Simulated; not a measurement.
# SrCd2P2 (P-3m1): V_P, q = +1

Wanted: the geometry of V_P at charge +1 in SrCd2P2 (P-3m1), and the states that it brings. We take a cell of 40 host atoms with 1 P taken out.

Program: an electronic-structure code. Level of theory: plane-wave PAW DFT, PBEsol and LDA; relaxation and single points of a defect supercell at fixed charge in a uniform background. Results are calculated unless marked as measured.

This is a report of a sequence of runs, with most program output left out.

**1. The starting structure**

The cell holds 39 atoms: 8 Sr, 16 Cd and 15 P. Cell: a = 8.618 Å, b = 8.618 Å, c = 14.368 Å, α = 90.0°, β = 90.0°, γ = 120.0°. It derives from SrCd2P2 (space group P-3m1). Nearest the centre at fractional (0.333, 0.667, 0.374): Cd31 at 2.62 Å, Cd2 at 2.62 Å, Cd12 at 2.62 Å, Cd13 at 2.75 Å, Sr35 at 3.08 Å, Sr15 at 3.08 Å, Sr25 at 3.08 Å, P33 at 4.31 Å. The cell carries charge +1.

Screening for the image-charge correction: ε∞ = (12.06, 12.06, 10.95), ε0 = (18.72, 18.72, 23.60), computed on the host (DFPT, PBEsol).

The cell's shortest repeat is 8.6 Å.

**2. Relaxation, PBEsol**

The atoms start from small random displacements, which break the site symmetry. Forces are taken at the zone centre alone. The cell holds 1 electron fewer than the neutral one, with a uniform background that keeps it neutral on the whole.

Contents of qp1.relax/input.yaml:

```yaml
crystal:
  lattice:
    - [8.61848826, 0.0, 0.0]
    - [-4.30924413, 7.46382977, 0.0]
    - [0.0, 0.0, 14.36849301]
  atoms:
    - { symbol: Sr, position: [0.0, 0.0, 0.0] }
    - { symbol: Cd, position: [0.16666667, 0.33333333, 0.31757523] }
    - { symbol: Cd, position: [0.33333333, 0.16666667, 0.18242477] }
    - { symbol: P, position: [0.33333333, 0.16666667, 0.37372976] }
    - { symbol: P, position: [0.16666667, 0.33333333, 0.12627024] }
    - { symbol: Sr, position: [0.0, 0.0, 0.5] }
    - { symbol: Cd, position: [0.16666667, 0.33333333, 0.81757523] }
    - { symbol: Cd, position: [0.33333333, 0.16666667, 0.68242477] }
    - { symbol: P, position: [0.33333333, 0.16666667, 0.87372976] }
    - { symbol: P, position: [0.16666667, 0.33333333, 0.62627024] }
    - { symbol: Sr, position: [0.0, 0.5, 0.0] }
    - { symbol: Cd, position: [0.16666667, 0.83333333, 0.31757523] }
    - { symbol: Cd, position: [0.33333333, 0.66666667, 0.18242477] }
    - { symbol: P, position: [0.16666667, 0.83333333, 0.12627024] }
    - { symbol: Sr, position: [0.0, 0.5, 0.5] }
    - { symbol: Cd, position: [0.16666667, 0.83333333, 0.81757523] }
    - { symbol: Cd, position: [0.33333333, 0.66666667, 0.68242477] }
    - { symbol: P, position: [0.33333333, 0.66666667, 0.87372976] }
    - { symbol: P, position: [0.16666667, 0.83333333, 0.62627024] }
    - { symbol: Sr, position: [0.5, 0.0, 0.0] }
    - { symbol: Cd, position: [0.66666667, 0.33333333, 0.31757523] }
    - { symbol: Cd, position: [0.83333333, 0.16666667, 0.18242477] }
    - { symbol: P, position: [0.83333333, 0.16666667, 0.37372976] }
    - { symbol: P, position: [0.66666667, 0.33333333, 0.12627024] }
    - { symbol: Sr, position: [0.5, 0.0, 0.5] }
    - { symbol: Cd, position: [0.66666667, 0.33333333, 0.81757523] }
    - { symbol: Cd, position: [0.83333333, 0.16666667, 0.68242477] }
    - { symbol: P, position: [0.83333333, 0.16666667, 0.87372976] }
    - { symbol: P, position: [0.66666667, 0.33333333, 0.62627024] }
    - { symbol: Sr, position: [0.5, 0.5, 0.0] }
    - { symbol: Cd, position: [0.66666667, 0.83333333, 0.31757523] }
    - { symbol: Cd, position: [0.83333333, 0.66666667, 0.18242477] }
    - { symbol: P, position: [0.83333333, 0.66666667, 0.37372976] }
    - { symbol: P, position: [0.66666667, 0.83333333, 0.12627024] }
    - { symbol: Sr, position: [0.5, 0.5, 0.5] }
    - { symbol: Cd, position: [0.66666667, 0.83333333, 0.81757523] }
    - { symbol: Cd, position: [0.83333333, 0.66666667, 0.68242477] }
    - { symbol: P, position: [0.83333333, 0.66666667, 0.87372976] }
    - { symbol: P, position: [0.66666667, 0.83333333, 0.62627024] }
  host:
    repeats: [2, 2, 2]
    atoms:
      - { symbol: Sr, position: [0.0, 0.0, 0.0] }
      - { symbol: Cd, position: [0.33333333, 0.66666667, 0.63515045] }
      - { symbol: Cd, position: [0.66666667, 0.33333333, 0.36484955] }
      - { symbol: P, position: [0.66666667, 0.33333333, 0.74745951] }
      - { symbol: P, position: [0.33333333, 0.66666667, 0.25254049] }
total_charge: 1
basis:
  ecutwfc: 420
  xc_grid: 2
hamiltonian:
  xc: pbesol
kpoints:
  mp_grid: { grid: [1, 1, 1] }
scf:
  occupations: { method: fixed }
  max_iter: 100
output:
  forces: true
  charged_corrections:
    epsilon: [12.06, 12.06, 10.95]
    static_epsilon: [18.72, 18.72, 23.6]
    defect_position: [0.333333, 0.666667, 0.372837]
relax:
  f_tol: 0.02
  max_steps: 80
  random_displacement: { seed: 5778 }
checkpoint:
  write: "../qp1.relax.run"
  compress: false
  write_wavefunctions: true
  write_every: 100000
```

Run with:

```bash
> dft run input.yaml --threads 4 --pin off --max-ram 6594MiB --backend cpu --events-out ev --progress --plain --runs-dir out
```

The job ended after 24 s (4 threads of Arm Neoverse V2, shared host; peak memory 1.1 GiB).

The steps of the relaxation:

```csv
step,energy less that of the first step (eV),largest force component (eV/Å)
1,0.0000,0.8355
2,-0.8225,0.4528
3,-0.9124,0.1996
4,-0.9583,0.0456
5,-0.9600,0.0190
```

The atoms that moved most (Å, from the sites as typed, ahead of the random displacement, the mean shift of all atoms taken out):

```csv
atom,dx,dy,dz,length
P19,0.007,-0.004,-0.184,0.184
P10,0.000,0.008,-0.183,0.183
P39,-0.007,-0.004,-0.183,0.183
P24,-0.001,-0.001,-0.181,0.181
Cd13,0.000,0.000,0.180,0.180
Sr15,-0.100,-0.058,0.131,0.174
Sr35,0.100,-0.057,0.131,0.174
Sr25,0.000,0.115,0.130,0.174
```

Final coordinates:

```xyz
39
Lattice="8.6185 0.0000 0.0000 -4.3092 7.4638 0.0000 0.0000 0.0000 14.3685" Properties=species:S:1:pos:R:3 pbc="T T T"
Sr   -0.0010    0.0055    0.0478
Cd   -0.0011    2.5161    4.4963
Cd    2.1524    1.2493    2.6439
P     2.1506    1.2485    5.4028
P    -0.0022    2.5268    1.7288
Sr   -0.0013    0.0059    7.1512
Cd   -0.0021    2.5032   11.6985
Cd    2.1088    1.2237    9.9162
P     2.1298    1.2361   12.6522
P    -0.0016    2.5017    8.8212
Sr   -2.1437    3.7447    0.0206
Cd   -2.1367    6.2145    4.4966
Cd   -0.0011    4.9816    2.8071
P    -2.1272    6.2081    1.7297
Sr   -2.2558    3.6796    7.3207
Cd   -2.1480    6.2201   11.6987
Cd   -0.0016    4.9814    9.8666
P    -0.0027    4.9809   12.6158
P    -2.1489    6.2212    8.8206
Sr    4.3071   -0.0100    0.0202
Cd    4.3080    2.4932    4.4443
Cd    6.4620    1.2498    2.6430
P     6.4660    1.2481    5.4019
P     4.3064    2.4928    1.6394
Sr    4.3079    0.1203    7.3202
Cd    4.3076    2.4936   11.7909
Cd    6.5067    1.2240    9.9171
P     6.4858    1.2354   12.6536
P     4.3078    2.4934    9.0180
Sr    2.1394    3.7447    0.0205
Cd    2.1362    6.2156    4.4949
Cd    4.3076    4.9808    2.6433
P     4.3078    4.9846    5.4021
P     2.1248    6.2091    1.7281
Sr    2.2529    3.6803    7.3209
Cd    2.1438    6.2202   11.6982
Cd    4.3082    5.0329    9.9167
P     4.3069    5.0089   12.6530
P     2.1463    6.2217    8.8217
```

The largest force component ends at 0.0190 eV/Å, within the tolerance of 0.02 eV/Å. The energy fell by 0.96 eV, counted from the randomly displaced start.

Neighbours of the ideal centre at the end:

```csv
atom,distance (Å)
Cd13,2.563
Cd2,2.610
Cd12,2.620
Cd31,2.620
Sr35,3.250
Sr15,3.252
Sr25,3.257
P10,4.246
P39,4.251
P19,4.252
P4,4.303
P23,4.305
```

**3. Levels and charges at this geometry**

Defect states can disperse in a cell of this size, so the energy is taken again at a 2×2×2 shifted mesh, on the relaxed structure. This run also reports how far each state near the gap is spread.

The sampling is now a 2×2×2 shifted mesh.

Contents of qp1.point/input.yaml:

```yaml
crystal:
  checkpoint: "../qp1.relax.run"
  host: checkpoint
total_charge: 1
basis:
  ecutwfc: 420
  xc_grid: 2
hamiltonian:
  xc: pbesol
kpoints:
  mp_grid: { grid: [2, 2, 2], shift: [0.5, 0.5, 0.5] }
scf:
  occupations: { method: fermi_dirac, width: 0.01 }
  max_iter: 100
output:
  forces: true
  eigenvalues: true
  charged_corrections:
    epsilon: [12.06, 12.06, 10.95]
    static_epsilon: [18.72, 18.72, 23.6]
    defect_position: [0.333333, 0.666667, 0.372837]
  eigenstates: { localisation: true }
  populations: true
  band_densities: [{ bands: [v1, v1] }, { bands: [c1, c1] }]
  write_density: true
  write_potential: true
  volumetric_format: npy
  elf: true
checkpoint:
  read: "../qp1.relax.run"
  write: "../qp1.point.run"
  compress: false
  write_wavefunctions: false
  write_every: 100000
```

Elapsed: 82 s, on 4 threads; peak memory 4.6 GiB; 5.3 min of CPU time.

Under PBEsol at a 2×2×2 shifted mesh the largest force component on this structure is 0.93 eV/Å, so it isn't at rest in these settings.

States next to the filling edge at the first k-point, on the run's own zero (eigenstates.tsv). The participation number counts the atoms that a state is spread over, of 39; bands count from 0.

```csv
spin,band,energy (eV),occupation,participation,largest share on,share
both,231,8.480,2.00,22.3,P28,0.10
both,232,8.567,2.00,22.1,P24,0.10
both,233,8.589,2.00,21.3,P18,0.10
both,234,8.690,2.00,22.6,P24,0.09
both,235,8.891,2.00,25.2,P19,0.07
both,236,9.185,2.00,19.3,P14,0.08
both,237,10.210,0.00,10.6,Cd31,0.19
both,238,10.919,0.00,13.4,Cd12,0.17
both,239,11.144,0.00,23.7,Sr25,0.10
both,240,11.444,0.00,32.7,P24,0.06
both,241,11.501,0.00,30.9,Cd27,0.05
```

Under PBEsol at the first k-point of a 2×2×2 shifted mesh, the highest filled state is spread over 19 of 39 atoms, and the lowest empty one, 1.02 eV above it, is spread over 11 of 39 atoms.

Löwdin populations of the atoms near the centre, and their excess over far atoms of the same element, which can also hold differences between inequivalent host sites (the log counts sites from 0):

```csv
atom,distance from the centre (Å),electrons,excess
Cd13,2.56,18.998,0.141
Cd2,2.61,19.001,0.144
Cd12,2.62,19.006,0.149
Cd31,2.62,19.001,0.143
Sr35,3.25,8.493,0.038
Sr15,3.25,8.497,0.042
Sr25,3.26,8.497,0.042
P10,4.25,6.506,0.023
```

Smooth density of the highest filled band in the ac plane at fractional y = 0.667, through the centre, with atoms of Cd and P within 0.45 Å of it.

Values in units of 1e-2 Å⁻³, 13 rows by 16 columns, each cell a mean:
```
0.1 0.1 0.1 0.1 0.1 0.1 0.2 0.2 0.1 0.1 0.1 0.1 0.2 0.2 0.3 0.2
0.2 0.1 0.1 0.5 0.7 0.2 0.8 0.6 0.2 0.1 0.2 0.5 0.8 0.3 0.7 0.5
0.1 0.1 0.1 0.1 0.2 0.1 0.2 0.2 0.1 0.1 0.1 0.2 0.4 0.3 0.2 0.1
0.0 0.0 0.0 0.0 0.1 0.2 0.1 0.0 0.0 0.0 0.0 0.0 0.1 0.2 0.1 0.0
0.1 0.2 0.1 0.0 0.1 0.2 0.1 0.1 0.2 0.3 0.1 0.0 0.0 0.1 0.1 0.0
0.2 0.2 0.1 0.0 0.0 0.0 0.0 0.1 0.2 0.3 0.1 0.0 0.0 0.0 0.0 0.1
0.1 0.1 0.1 0.2 0.2 0.2 0.2 0.2 0.1 0.1 0.0 0.0 0.1 0.1 0.1 0.1
0.1 0.2 0.4 0.6 0.6 0.6 0.6 0.5 0.4 0.3 0.2 0.2 0.3 0.3 0.5 0.3
0.2 0.4 0.7 0.9 1.1 1.2 1.2 1.0 0.8 0.5 0.3 0.4 0.5 0.2 0.3 0.2
0.1 0.2 0.3 0.7 0.9 1.0 1.0 0.9 0.5 0.2 0.1 0.1 0.1 0.1 0.0 0.1
0.3 0.4 0.2 0.1 0.4 1.1 0.4 0.2 0.3 0.3 0.2 0.1 0.4 0.8 0.4 0.1
0.7 0.7 0.4 0.2 0.2 0.3 0.2 0.3 0.6 0.6 0.3 0.1 0.0 0.0 0.0 0.2
0.2 0.2 0.1 0.0 0.0 0.1 0.1 0.1 0.1 0.1 0.1 0.0 0.0 0.0 0.0 0.1
```
Columns run along a (8.6 Å), rows up along c (14.4 Å). Atoms in or near the plane, at fractional coordinates: Cd at (0.33, 0.20), Cd at (0.33, 0.69), P at (0.33, 0.88), Cd at (0.83, 0.18), P at (0.83, 0.38), Cd at (0.84, 0.69), P at (0.84, 0.88).

Smooth density of the lowest empty band in the ac plane at fractional y = 0.667, through the centre, with atoms of Cd and P within 0.45 Å of it.

Ten steps, logarithmic in the rise over the least value, from '0' (0.00 × 1e-2 Å⁻³) to '9' (2.59 × 1e-2 Å⁻³), each cell a mean:
```
333211111111123333444433
111111112221101112455432
000011211221000012332221
100001233321000113566642
222110112211111111344432
333221000001112211112222
222210012111111122234322
100000033200000010145311
011100011111122211123200
222100001111233332110001
111111111221123332211111
234443322334443333221111
567765433456666544433334
678876533467887766766776
788887644578898878876997
789998655678999866889987
689988777889998753688864
467788888888876531345531
123567799876543210134221
333234699853233322245333
455542344423555421023133
234443111224443111111112
211122222222211233322222
332111111111123444333333
```
Columns run along a (8.6 Å), rows up along c (14.4 Å). Atoms in or near the plane, at fractional coordinates: Cd at (0.33, 0.20), Cd at (0.33, 0.69), P at (0.33, 0.88), Cd at (0.83, 0.18), P at (0.83, 0.38), Cd at (0.84, 0.69), P at (0.84, 0.88).

Valence density in the ac plane at fractional y = 0.667, through the centre, with atoms of Cd and P within 0.45 Å of it. It is the smooth field of the valence electrons, not physical close to the nuclei.

Values in e/Å³, 13 rows by 16 columns, each cell a mean:
```
 0  0  0  0  0  0  0  0  0  0  0  0  0  0  0  0
 0  0  0  0  1  0  1  0  0  0  0  0  1  0  1  0
 0  0  0  0  0  0  0  0  0  0  0  0  0  0  0  0
 0  0  0  0  4  9  4  0  0  0  0  0  4 10  4  0
 0  0  0  0  3  9  3  0  0  0  0  0  3  7  3  0
 0  0  0  0  0  0  0  0  0  0  0  0  0  0  0  0
 0  0  0  0  0  0  0  0  0  0  0  0  0  0  0  0
 0  0  0  0  0  0  0  0  0  0  0  0  1  0  1  0
 0  0  0  0  0  0  0  0  0  0  0  0  1  0  1  0
 0  0  0  0  1  2  1  0  0  0  0  0  1  1  1  0
 0  0  0  0  6 15  6  0  0  0  0  0  6 16  6  0
 0  0  0  0  0  1  0  0  0  0  0  0  1  1  1  0
 0  0  0  0  0  0  0  0  0  0  0  0  0  0  0  0
```
Columns run along a (8.6 Å), rows up along c (14.4 Å). Atoms in or near the plane, at fractional coordinates: Cd at (0.33, 0.20), Cd at (0.33, 0.69), P at (0.33, 0.88), Cd at (0.83, 0.18), P at (0.83, 0.38), Cd at (0.84, 0.69), P at (0.84, 0.88).

**4. Levels and charges at this geometry, LDA**

LDA on the same structure is run to see how far the result rests on the functional, though not on the errors that semilocal functionals share; the sampling changes too, to the zone centre alone, so differences hold both changes. This run also reports how far each state near the gap is spread.

The sampling is now the zone centre alone.

qp1.lda/input.yaml, as its differences from qp1.point/input.yaml of step 3:

```diff
@@ -8,5 +8,5 @@
 hamiltonian:
-  xc: pbesol
+  xc: lda
 kpoints:
-  mp_grid: { grid: [2, 2, 2], shift: [0.5, 0.5, 0.5] }
+  mp_grid: { grid: [1, 1, 1] }
 scf:
@@ -27,6 +27,4 @@
   volumetric_format: npy
-  elf: true
 checkpoint:
-  read: "../qp1.relax.run"
-  write: "../qp1.point.run"
+  write: "../qp1.lda.run"
   compress: false
```

Wall time 9.7 s (4 threads); peak memory 1 GiB; 36 s of CPU time.

Under LDA at the zone centre alone the largest force component on this structure is 0.07 eV/Å.

Under LDA at the zone centre alone, the highest filled state is spread over 17 of 39 atoms, and the lowest empty one, 0.82 eV above it, is spread over 33 of 39 atoms.

Smooth density of the highest filled band in the ac plane at fractional y = 0.667, through the centre, with atoms of Cd and P within 0.45 Å of it.

Ten steps, logarithmic in the rise over the least value, from '0' (-0.01 × 1e-2 Å⁻³) to '9' (3.46 × 1e-2 Å⁻³), each cell a mean:
```
210123321233200123321333
421357764776421357754676
522579986998631468975898
522478975898632468875887
323345643565433345532455
112122110122112122110122
000001344320000000344410
122221366521222210355410
344432133212444431122212
445442100013455432100013
333332100012333332100012
112221100011221111000011
001111100011111000000000
111211100011221111111111
222221100012222222221222
222222100112222222211222
112222100122222110000000
011222210122221001100111
222222455432222223444433
454432466533445544688744
677653200124567664233335
677653210124567654210135
455432100012445432100013
111110000000111111000001
```
Columns run along a (8.6 Å), rows up along c (14.4 Å). Atoms in or near the plane, at fractional coordinates: Cd at (0.33, 0.20), Cd at (0.33, 0.69), P at (0.33, 0.88), Cd at (0.83, 0.18), P at (0.83, 0.38), Cd at (0.84, 0.69), P at (0.84, 0.88).

**5. A twin run**

The first relaxation is repeated from another random start, with a change in its input.

Contents of qp1.try0/input.yaml:

```yaml
crystal:
  lattice:
    - [8.61848826, 0.0, 0.0]
    - [-4.30924413, 7.46382977, 0.0]
    - [0.0, 0.0, 14.36849301]
  atoms:
    - { symbol: Sr, position: [0.0, 0.0, 0.0] }
    - { symbol: Cd, position: [0.16666667, 0.33333333, 0.31757523] }
[... 1 atom line left out ...]
    - { symbol: P, position: [0.33333333, 0.16666667, 0.37372976] }
    - { symbol: P, position: [0.16666667, 0.33333333, 0.12627024] }
[... 6 atom lines left out ...]
    - { symbol: Cd, position: [0.16666667, 0.83333333, 0.31757523] }
    - { symbol: Cd, position: [0.33333333, 0.66666667, 0.18242477] }
[... 1 atom line left out ...]
    - { symbol: Sr, position: [0.0, 0.5, 0.5] }
[... 7 atom lines left out ...]
    - { symbol: P, position: [0.83333333, 0.16666667, 0.37372976] }
[... 1 atom line left out ...]
    - { symbol: Sr, position: [0.5, 0.0, 0.5] }
[... 5 atom lines left out ...]
    - { symbol: Cd, position: [0.66666667, 0.83333333, 0.31757523] }
[... 1 atom line left out ...]
    - { symbol: P, position: [0.83333333, 0.66666667, 0.37372976] }
    - { symbol: P, position: [0.66666667, 0.83333333, 0.12627024] }
    - { symbol: Sr, position: [0.5, 0.5, 0.5] }
[... 3 atom lines left out ...]
    - { symbol: P, position: [0.66666667, 0.83333333, 0.62627024] }
  host:
    repeats: [2, 2, 2]
    atoms:
      - { symbol: Sr, position: [0.0, 0.0, 0.0] }
      - { symbol: Cd, position: [0.33333333, 0.66666667, 0.63515045] }
      - { symbol: Cd, position: [0.66666667, 0.33333333, 0.36484955] }
      - { symbol: P, position: [0.66666667, 0.33333333, 0.74745951] }
      - { symbol: P, position: [0.33333333, 0.66666667, 0.25254049] }
total_charge: 1
basis:
  ecutwfc: 420
  xc_grid: 2
hamiltonian:
  xc: pbesol
kpoints:
  mp_grid: { grid: [1, 1, 1] }
scf:
  occupations: { method: fermi_dirac, width: 0.01 }
  max_iter: 100
output:
  forces: true
  charged_corrections:
    epsilon: [12.06, 12.06, 10.95]
    static_epsilon: [18.72, 18.72, 23.6]
    defect_position: [0.333333, 0.666667, 0.372837]
relax:
  f_tol: 0.02
  max_steps: 40
  random_displacement: { seed: 5877 }
magnetization:
  spin_polarized: true
  initial_magnetization: 2
```

The job ended after 92 s (4 threads; peak memory 1.7 GiB).

The change under test: free moment. Keys that steer the run, such as step limits, occupations and the start, can differ too, as the input shows.

(Part 1 of 2 ends here.)

[Logs are printed without paths, hosts, clocks, repeated set-up lines and the standing remarks that a program may print on its own settings, such as how far it seeks lower states.]

[Hosts, paths, dates, database ids (printed as entryN), source tags and the programs' standing remarks are cut or masked in the printed files.]

[A defect's name tells the site on which it was built; relaxed atoms can leave that site.]

[For some hosts the program warned that the k-mesh of the response run may be too coarse for force constants and the static dielectric constant; such warnings are not shown here.]
